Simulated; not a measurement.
# H_i (bond centre, by P) in BP (F-43m), charge +1

One charge state (+1) of a hydrogen interstitial in BP (F-43m), run in a cell of 54 host atoms with 1 H put in.

Method: plane-wave PAW DFT, PBE; relaxation and single points of a defect supercell at fixed charge in a uniform background.

### 1. Starting point

The cell holds 55 atoms: 27 B, 27 P and 1 H. Its edges and angles: a = 9.648 Å, b = 9.648 Å, c = 9.648 Å, α = 60.0°, β = 60.0°, γ = 60.0°. It derives from BP (space group F-43m). Nearest the centre at fractional (0.292, 0.625, 0.625): H55 at 0.00 Å, B35 at 0.98 Å, P10 at 0.98 Å, P28 at 2.48 Å, P12 at 2.48 Å, P16 at 2.48 Å, B29 at 2.48 Å, B33 at 2.48 Å. The cell carries charge +1.

Structure file:

```xyz
55
Lattice="0.0000 6.8221 6.8221 6.8221 0.0000 6.8221 6.8221 6.8221 0.0000" Properties=species:S:1:pos:R:3 pbc="T T T"
B     0.0000    0.0000    0.0000
P     3.4111    3.4111    3.4111
B     2.2740    2.2740    0.0000
P     5.6851    5.6851    3.4111
B     4.5481    4.5481    0.0000
P     7.9592    7.9592    3.4111
B     2.2740    0.0000    2.2740
P     5.6851    3.4111    5.6851
B     4.5481    2.2740    2.2740
P     7.9592    5.6851    5.6851
B     6.8221    4.5481    2.2740
P    10.2332    7.9592    5.6851
B     4.5481    0.0000    4.5481
P     7.9592    3.4111    7.9592
B     6.8221    2.2740    4.5481
P    10.2332    5.6851    7.9592
B     9.0962    4.5481    4.5481
P    12.5073    7.9592    7.9592
B     0.0000    2.2740    2.2740
P     3.4111    5.6851    5.6851
B     2.2740    4.5481    2.2740
P     5.6851    7.9592    5.6851
B     4.5481    6.8221    2.2740
P     7.9592   10.2332    5.6851
B     2.2740    2.2740    4.5481
P     5.6851    5.6851    7.9592
B     4.5481    4.5481    4.5481
P     7.9592    7.9592    7.9592
B     6.8221    6.8221    4.5481
P    10.2332   10.2332    7.9592
B     4.5481    2.2740    6.8221
P     7.9592    5.6851   10.2332
B     6.8221    4.5481    6.8221
P    10.2332    7.9592   10.2332
B     9.0962    6.8221    6.8221
P    12.5073   10.2332   10.2332
B     0.0000    4.5481    4.5481
P     3.4111    7.9592    7.9592
B     2.2740    6.8221    4.5481
P     5.6851   10.2332    7.9592
B     4.5481    9.0962    4.5481
P     7.9592   12.5073    7.9592
B     2.2740    4.5481    6.8221
P     5.6851    7.9592   10.2332
B     4.5481    6.8221    6.8221
P     7.9592   10.2332   10.2332
B     6.8221    9.0962    6.8221
P    10.2332   12.5073   10.2332
B     4.5481    4.5481    9.0962
P     7.9592    7.9592   12.5073
B     6.8221    6.8221    9.0962
P    10.2332   10.2332   12.5073
B     9.0962    9.0962    9.0962
P    12.5073   12.5073   12.5073
H     8.5277    6.2536    6.2536
```

Known beforehand: the electronic dielectric constant, 9.31, and the static one, 9.42, computed on the host (DFPT, PBEsol, on the r2SCAN cell), and a cell off the functional's own equilibrium shifts the ionic part.

The cell's shortest repeat is 9.6 Å.

### 2. Geometry, PBE

Random displacements of about 0.05 Å break the site symmetry at the start, so that the relaxation can reach a distorted minimum if there is one. Forces are taken at the zone centre alone. The cell holds 1 electron fewer than the neutral one, with a uniform background that keeps it neutral on the whole.

The input, qp1.relax_smeared/input.yaml:

```yaml
crystal:
  lattice:
    - [0.0, 2.27404919, 2.27404919]
    - [2.27404919, 0.0, 2.27404919]
    - [2.27404919, 2.27404919, 0.0]
  atoms:
    - { symbol: B, position: [0.0, 0.0, 0.0] }
    - { symbol: P, position: [0.75, 0.75, 0.75] }
  supercell: [3, 3, 3]
  defects: [{ interstitial: { symbol: H, position: [0.291667, 0.625, 0.625] } }]
total_charge: 1
basis:
  ecutwfc: 420
  xc_grid: 2
hamiltonian:
  xc: pbe
  pseudopotentials: { kind: paw, paw: { folder: soft_1 } }
kpoints:
  mp_grid: { grid: [1, 1, 1] }
scf:
  occupations: { method: fermi_dirac, width: 0.01 }
  max_iter: 60
output:
  forces: true
  charged_corrections: { epsilon: 9.31, static_epsilon: 9.42 }
relax:
  f_tol: 0.01
  max_steps: 80
  random_displacement: { amplitude: 0.05, seed: 5828 }
checkpoint:
  write: "../qp1.relax_smeared.run"
  compress: false
  write_wavefunctions: true
  write_every: 100000
```

On the command line:

```bash
> dft run input.yaml --threads 4 --pin off --max-ram 7536MiB --backend cpu --events-out ev --progress --plain --runs-dir out
```

Numbers of over 12 decimals in the logs are rounded to 6 here.

The log of the run:

```text
[... repeated set-up lines and file paths are left out, and long positions are rounded to six places ...]
Engine: dft, aarch64-unknown-linux-gnu
Pseudopotentials: kind: paw
Pseudopotential: B, paw, valence charge 3, recommended cutoff 420 eV (normal), soft_1/B.paw
Pseudopotential: P, paw, valence charge 5, recommended cutoff 420 eV (normal), soft_1/P.paw
Pseudopotential: H, paw, valence charge 1, recommended cutoff 420 eV (normal), soft_1/H.paw
Functional definition: PBE
  parameter kappa = 0.804
  parameter beta = 0.066725
  exchange = pbe_x(kappa = kappa, mu = beta*pi^2/3)
  correlation = pbe_c(beta = beta)
Crystal: 55 atoms, lattice volume = 635.029 Å³
Basis set: ecut = 420 eV, 12339 PW (Γ), exchange–correlation on 144×144×144 points (8 copies of the dense FFT grid, shifted against one another)
Bands: 163, of which v1, the nominal top of the filled ones, is band 108 counted from 1 (107 counted from 0)
Symmetry: 1 space group operations
k-points: 1
Non-local potential: B, projectors of the file, l = 0: 2, l = 1: 2, l = 2: 1
Non-local potential: P, projectors of the file, l = 0: 2, l = 1: 2, l = 2: 1
Non-local potential: H, projectors of the file, l = 0: 2, l = 1: 1
PAW form: soft (Blöchl's): semilocal exchange-correlation on the pseudo side does not see the compensation charge
PAW one-centre angular grid: B, 110 points (default); XC on 64 Gauss nodes
PAW one-centre angular grid: P, 110 points (default); XC on 64 Gauss nodes
PAW one-centre angular grid: H, 110 points (default); XC on 64 Gauss nodes
Initial density: superposition of atomic densities (chi_scale 0.1, normalization cell, long waves kept (reshape's long-wave potential 0.01 eV rms))
Initial wavefunctions: pseudopotential atomic-orbital guess
Functional: x = pbe(κ = 0.804, μ = 0.219515), c = pbe(β = 0.066725)
SCF iter   1: F=—  HF=-24656.620775 eV  |F-HF|=—  |Δ(HF+E_count)|=         —  Δρ=1.01e-1  dr2=7.09e1  ethr=3.10e-3  ⟨swp⟩=6.0  Hψ=824  notcnv=0  defer=4
preconditioner: auto → Resta (q_TF=auto, 2.279 Å⁻¹)  ε∞=5.2  [insulator: Δε(μ)=1.666 eV  Ē_g=10.506 eV  σ=0.010 eV  W_gap=1.00  n_scr=136 (ndim 8)  ℏωp=21.7 eV  f_vac=0.000  D(μ)=0.00/eV (n_scr^D=0)  ε∞_Penn≈5.2]
SCF iter   2: F=—  HF=-24638.027269 eV  |F-HF|=—  |Δ(HF+E_count)|=    1.86e1  Δρ=4.72e-2  dr2=1.37e1  ethr=3.10e-3  ⟨swp⟩=3.0  Hψ=308  notcnv=0  defer=49
SCF iter   3: F=—  HF=-24633.880331 eV  |F-HF|=—  |Δ(HF+E_count)|=    4.15e0  Δρ=1.07e-2  dr2=8.54e-1  ethr=3.10e-3  ⟨swp⟩=2.0  Hψ=228  notcnv=0  defer=49
SCF iter   4: F=—  HF=-24633.846977 eV  |F-HF|=—  |Δ(HF+E_count)|=   3.34e-2  Δρ=2.17e-3  dr2=2.12e-2  ethr=3.96e-4  ⟨swp⟩=2.0  Hψ=228  notcnv=0  defer=49
SCF iter   5: F=—  HF=-24633.879451 eV  |F-HF|=—  |Δ(HF+E_count)|=   3.25e-2  Δρ=3.50e-4  dr2=9.23e-4  ethr=9.79e-6  ⟨swp⟩=3.0  Hψ=234  notcnv=0  defer=49
SCF iter   6: F=—  HF=-24633.880746 eV  |F-HF|=—  |Δ(HF+E_count)|=   1.30e-3  Δρ=7.62e-5  dr2=4.07e-5  ethr=4.27e-7  ⟨swp⟩=2.0  Hψ=277  notcnv=0  defer=49
SCF iter   7: F=-24633.880795 eV  HF=-24633.880793 eV  |F-HF|=2.04e-6  |Δ(HF+E_count)|=   4.72e-5  Δρ=1.48e-5  dr2=1.30e-6  ethr=1.16e-9  ⟨swp⟩=5.0  Hψ=533  notcnv=0
SCF 1 converged in 7 iterations: F = -24633.880795 eV  dr2 = 1.30e-6
  greatest PAW one-centre occupation: 0.776 electrons in one spin orbital (limit 2), on the P atom at site 9 (counted from 0), in its partial waves of l = 0
relax step   1: F+E_penalty+E_count = -24633.88079504 eV  Δ(F+E_penalty+E_count) = +0.000e0 eV  max|allowed force component| = 2.160e1 eV/Å  Δτ_max = 0.0000 Å  (7 SCF iters, dr2 threshold 2.50e-6 eV, accepted)
[... the SCF cycles and remarks between the steps are left out from here to the last step ...]
relax step   2: F+E_penalty+E_count = -24639.88695340 eV  Δ(F+E_penalty+E_count) = -6.006e0 eV  max|allowed force component| = 8.457e0 eV/Å  Δτ_max = 0.1351 Å  (5 SCF iters, dr2 threshold 1.00e-4 eV, accepted)
relax step   3: F+E_penalty+E_count = -24642.16984563 eV  Δ(F+E_penalty+E_count) = -2.283e0 eV  max|allowed force component| = 3.177e0 eV/Å  Δτ_max = 0.2000 Å  (5 SCF iters, dr2 threshold 1.00e-4 eV, accepted)
relax step   4: F+E_penalty+E_count = -24642.59451471 eV  Δ(F+E_penalty+E_count) = -4.247e-1 eV  max|allowed force component| = 7.949e-1 eV/Å  Δτ_max = 0.2000 Å  (6 SCF iters, dr2 threshold 1.00e-4 eV, accepted)
relax step   5: F+E_penalty+E_count = -24642.51514235 eV  Δ(F+E_penalty+E_count) = +7.937e-2 eV  max|allowed force component| = 1.054e0 eV/Å  Δτ_max = 0.2000 Å  (6 SCF iters, dr2 threshold 3.95e-5 eV, rejected (line search))
relax step   6: F+E_penalty+E_count = -24642.72771852 eV  Δ(F+E_penalty+E_count) = -1.332e-1 eV  max|allowed force component| = 2.593e-1 eV/Å  Δτ_max = 0.0963 Å  (7 SCF iters, accepted)
relax step   7: F+E_penalty+E_count = -24642.74136443 eV  Δ(F+E_penalty+E_count) = -1.365e-2 eV  max|allowed force component| = 1.020e-1 eV/Å  Δτ_max = 0.0339 Å  (6 SCF iters, dr2 threshold 4.21e-6 eV, accepted)
relax step   8: F+E_penalty+E_count = -24642.74378806 eV  Δ(F+E_penalty+E_count) = -2.424e-3 eV  max|allowed force component| = 5.526e-2 eV/Å  Δτ_max = 0.0842 Å  (6 SCF iters, dr2 threshold 1.11e-6 eV, accepted)
relax step   9: F+E_penalty+E_count = -24642.74539771 eV  Δ(F+E_penalty+E_count) = -1.610e-3 eV  max|allowed force component| = 3.180e-2 eV/Å  Δτ_max = 0.0502 Å  (6 SCF iters, dr2 threshold 4.72e-7 eV, accepted)
relax step  10: F+E_penalty+E_count = -24642.74646461 eV  Δ(F+E_penalty+E_count) = -1.067e-3 eV  max|allowed force component| = 5.985e-2 eV/Å  Δτ_max = 0.1052 Å  (6 SCF iters, dr2 threshold 2.97e-7 eV, accepted)
relax step  11: F+E_penalty+E_count = -24642.74160421 eV  Δ(F+E_penalty+E_count) = +4.860e-3 eV  max|allowed force component| = 2.258e-1 eV/Å  Δτ_max = 0.1960 Å  (6 SCF iters, dr2 threshold 1.19e-6 eV, rejected (line search))
relax step  12: F+E_penalty+E_count = -24642.74699543 eV  Δ(F+E_penalty+E_count) = -5.308e-4 eV  max|allowed force component| = 1.970e-2 eV/Å  Δτ_max = 0.0396 Å  (6 SCF iters, accepted)
relax step  13: F+E_penalty+E_count = -24642.74704613 eV  Δ(F+E_penalty+E_count) = -5.071e-5 eV  max|allowed force component| = 1.323e-2 eV/Å  Δτ_max = 0.0209 Å  (6 SCF iters, accepted)
relax step  14: F+E_penalty+E_count = -24642.74718437 eV  Δ(F+E_penalty+E_count) = -1.382e-4 eV  max|allowed force component| = 2.133e-3 eV/Å  Δτ_max = 0.0151 Å  (6 SCF iters, accepted)
SCF iter   1: F=—  HF=-24642.746915 eV  |F-HF|=—  |Δ(HF+E_count)|=         —  Δρ=3.89e-4  dr2=6.00e-4  ethr=3.25e-6  ⟨swp⟩=6.0  Hψ=456  notcnv=0  defer=48
SCF iter   2: F=—  HF=-24642.746842 eV  |F-HF|=—  |Δ(HF+E_count)|=   7.29e-5  Δρ=2.07e-4  dr2=1.51e-4  ethr=2.78e-7  ⟨swp⟩=2.0  Hψ=267  notcnv=0  defer=48
SCF iter   3: F=—  HF=-24642.746823 eV  |F-HF|=—  |Δ(HF+E_count)|=   1.94e-5  Δρ=1.57e-5  dr2=1.33e-6  ethr=6.97e-8  ⟨swp⟩=2.0  Hψ=221  notcnv=0  defer=48
SCF iter   4: F=—  HF=-24642.747194 eV  |F-HF|=—  |Δ(HF+E_count)|=   3.71e-4  Δρ=3.80e-6  dr2=6.36e-8  ethr=4.63e-11  ⟨swp⟩=4.0  Hψ=582  notcnv=0
iter 5 did not close the SCF: its close was put off for the readings that it lacked (scf_convergence_deferred on its scf_iter line)
SCF iter   5: F=-24642.747194 eV  HF=-24642.747194 eV  |F-HF|=1.43e-9  |Δ(HF+E_count)|=   3.91e-8  Δρ=5.73e-7  dr2=2.12e-9  ethr=2.94e-11  ⟨swp⟩=2.0  Hψ=221  notcnv=0  defer=48
SCF iter   6: F=-24642.747194 eV  HF=-24642.747194 eV  |F-HF|=9.09e-11  |Δ(HF+E_count)|=   2.07e-9  Δρ=1.14e-7  dr2=9.34e-11  ethr=1.00e-12  ⟨swp⟩=1.0  Hψ=390  notcnv=0
SCF 15 converged in 6 iterations: F = -24642.747194 eV  dr2 = 9.34e-11
relax step  15: F+E_penalty+E_count = -24642.74719448 eV  Δ(F+E_penalty+E_count) = -1.011e-5 eV  max|allowed force component| = 5.870e-3 eV/Å  Δτ_max = 0.0136 Å  (6 SCF iters, accepted)
NSCF: frozen V_eff on 1 k-points
the band table was solved once a step of the walk had ended and its energy, with any forces and stress, was formed, with the checks that follow a solve (980 applications of the Hamiltonian). They found nothing against the state; [...]
SCF converged after 6 iterations
Free energy (F): -24642.747194 eV
Harris-Foulkes:  -24642.747194 eV  (|F-HF|=9.09e-11)
Internal energy: -24642.747194 eV  (E = F + TS)
E sigma→0 (E₀):  -24642.747194 eV
Fermi energy:    9.383915 eV
--- Per-component energies (eV) ---
  E_band       = 607.037902
  E_kinetic    = 3311.919491
  E_local      = -1739.844150  (includes V_loc(G=0)·N_el)
  E_nonlocal   = 1062.208457
  E_hartree    = 491.813215
  E_xc         = -2888.420784
  E_vxc        = -2734.258728  (∫ρ·V_xc dr)
  E_paw        = -17180.617548  (= ΣΔE_a)
  E_vpaw       = -276.612636  (= ΣTr[D̂ρ^β])
  E_aug_tail   = -0.001010  (compensation charges beyond the density's cutoff)
  E_ewald      = -7699.804865
  E_smearing   = -0.000000  (= −TS)
  E_closure    = 0.000000  (closes the sum)
  E_deformation_potential = 16.169899  (in the stress; not in F)
  Σ components = -24642.747194   (vs F -24642.747194, Δ=0.00e0)
--- Forces (eV/Å), atoms counted from 1 ---
  atom   1  B      0.00031568    -0.00035903    -0.00040813
  atom   2  P     -0.00044294     0.00050599     0.00086094
  [... 7 atoms left out ...]
  atom  10  P      0.00577676     0.00507881     0.00371640
  [... 1 atom left out ...]
  atom  12  P      0.00044182     0.00150962    -0.00077937
  [... 3 atoms left out ...]
  atom  16  P     -0.00011703     0.00023162     0.00045275
  atom  17  B     -0.00042028    -0.00030893    -0.00030496
  [... 10 atoms left out ...]
  atom  28  P      0.00147145     0.00067081     0.00025228
  atom  29  B      0.00003901    -0.00074685    -0.00057360
  [... 3 atoms left out ...]
  atom  33  B      0.00016906    -0.00064959    -0.00100055
  [... 1 atom left out ...]
  atom  35  B     -0.00587039    -0.00552339    -0.00376714
  [... 15 atoms left out ...]
  atom  51  B      0.00021255    -0.00070434    -0.00090039
  [... 3 atoms left out ...]
  atom  55  H      0.00245852     0.00267414     0.00286018
  max |Σ_I F_I| component: 3.87e-7 eV/Å
--- Charged-cell corrections in eV (Makov–Payne, q = +1.000 e, ε = 9.420) ---
  F (periodic)     = -24642.747194  (uncorrected; the corrections below are reported, never added to it)
  E_corr1          = +0.256830  (monopole, q²α_M/2εL)
  F Makov-Payne    = -24642.490364  (F + E_corr1; no measured alignment; for a localised charge, not one spread in a band: unchecked)
  no potential alignment in this run, which stands beside a crystal: run the host's input off dft write-host-input, and read the two finished runs by dft place-levels (neither reads a slab, a wire or a sheet, whose cell leaves a vacuum)
--- Band table (eV) ---
  k-point 0: bands = ["-6.2359", "-4.7207", "-4.3343", "-4.3103", [... 155 left out ...] "16.1507", "16.7535", "17.1934", "17.2740"]
--- Relaxed structure (15 steps of the walk, 13 accepted, 0 SCFs on fresh bases) ---
  F+E_penalty+E_count = -24642.74719448 eV   max|allowed force component| = 5.870e-3 eV/Å
  atoms:
    - { symbol: B, position: [-7.465465826702092e-6, 0.001079, 0.000665] }
    - { symbol: P, position: [0.249584, 0.247871, 0.247456] }
    [... 7 atoms left out ...]
    - { symbol: P, position: [0.231565, 0.565211, 0.564762] }
    [... 1 atom left out ...]
    - { symbol: P, position: [0.250874, 0.584593, 0.924166] }
    [... 3 atoms left out ...]
    - { symbol: P, position: [0.250849, 0.924505, 0.584168] }
    - { symbol: B, position: [-0.002219, 0.665358, 0.664919] }
    [... 10 atoms left out ...]
    - { symbol: P, position: [0.590682, 0.584516, 0.584120] }
    - { symbol: B, position: [0.331745, 0.331495, 0.664958] }
    [... 3 atoms left out ...]
    - { symbol: B, position: [0.331769, 0.665419, 0.331087] }
    [... 1 atom left out ...]
    - { symbol: B, position: [0.348585, 0.682402, 0.682071] }
    [... 15 atoms left out ...]
    - { symbol: B, position: [0.664434, 0.668537, 0.334340] }
    [... 3 atoms left out ...]
    - { symbol: H, position: [0.296782, 0.631729, 0.632051] }
```

Run time: 36 s. Hardware: 4 threads of Arm Neoverse V2, shared host; peak memory 0.73 GiB.

Step by step:

```
step  energy less that of the first step (eV)  largest force component (eV/Å)
   1                                   0.0000                         21.5966
   2                                  -6.0062                          8.4571
   3                                  -8.2891                          3.1772
   4                                  -8.7137                          0.7949
   5                                  -8.6343                          1.0544
   6                                  -8.8469                          0.2593
   7                                  -8.8606                          0.1020
   8                                  -8.8630                          0.0553
   9                                  -8.8646                          0.0318
  10                                  -8.8657                          0.0599
  11                                  -8.8608                          0.2258
  12                                  -8.8662                          0.0197
  13                                  -8.8663                          0.0132
  14                                  -8.8664                          0.0021
  15                                  -8.8664                          0.0059
```

Relaxation steps 5, 11 were tried and not accepted.

The atoms that moved most (Å, from the sites as typed, ahead of the random displacement, the mean shift of all atoms taken out):

```
atom      dx      dy      dz  length
 P10  -0.252  -0.251  -0.251   0.435
 B35   0.211   0.210   0.210   0.364
 H55   0.093   0.084   0.079   0.148
 P12   0.058   0.058   0.013   0.084
 P16   0.058   0.013   0.058   0.083
 P28   0.012   0.057   0.057   0.081
 P46  -0.041  -0.022  -0.022   0.052
  P4  -0.022  -0.041  -0.021   0.051
```

The largest force component ends at 0.0059 eV/Å, within the tolerance of 0.01 eV/Å. The energy fell by 8.87 eV, counted from the randomly displaced start.

Neighbours of H55 at the end:

```
atom  distance (Å)
 B35         1.201
 P10         1.568
 P12         2.453
 P16         2.457
 P28         2.464
 B17         2.604
 B29         2.611
 B33         2.615
```

Among the bonds that opened: P10–B35 1.97 to 2.77 Å.

[end of part 1 of 2]

[Logs are printed without paths, hosts, clocks, repeated set-up lines and the standing remarks that a program may print on its own settings, such as how far it seeks lower states.]

[Hosts, paths, dates, database ids (printed as entryN), source tags and the programs' standing remarks are cut or masked in the printed files.]

[A defect's name tells the site on which it was built; relaxed atoms can leave that site.]

[For some hosts the program warned that the k-mesh of the response run may be too coarse for force constants and the static dielectric constant; such warnings are not shown here.]
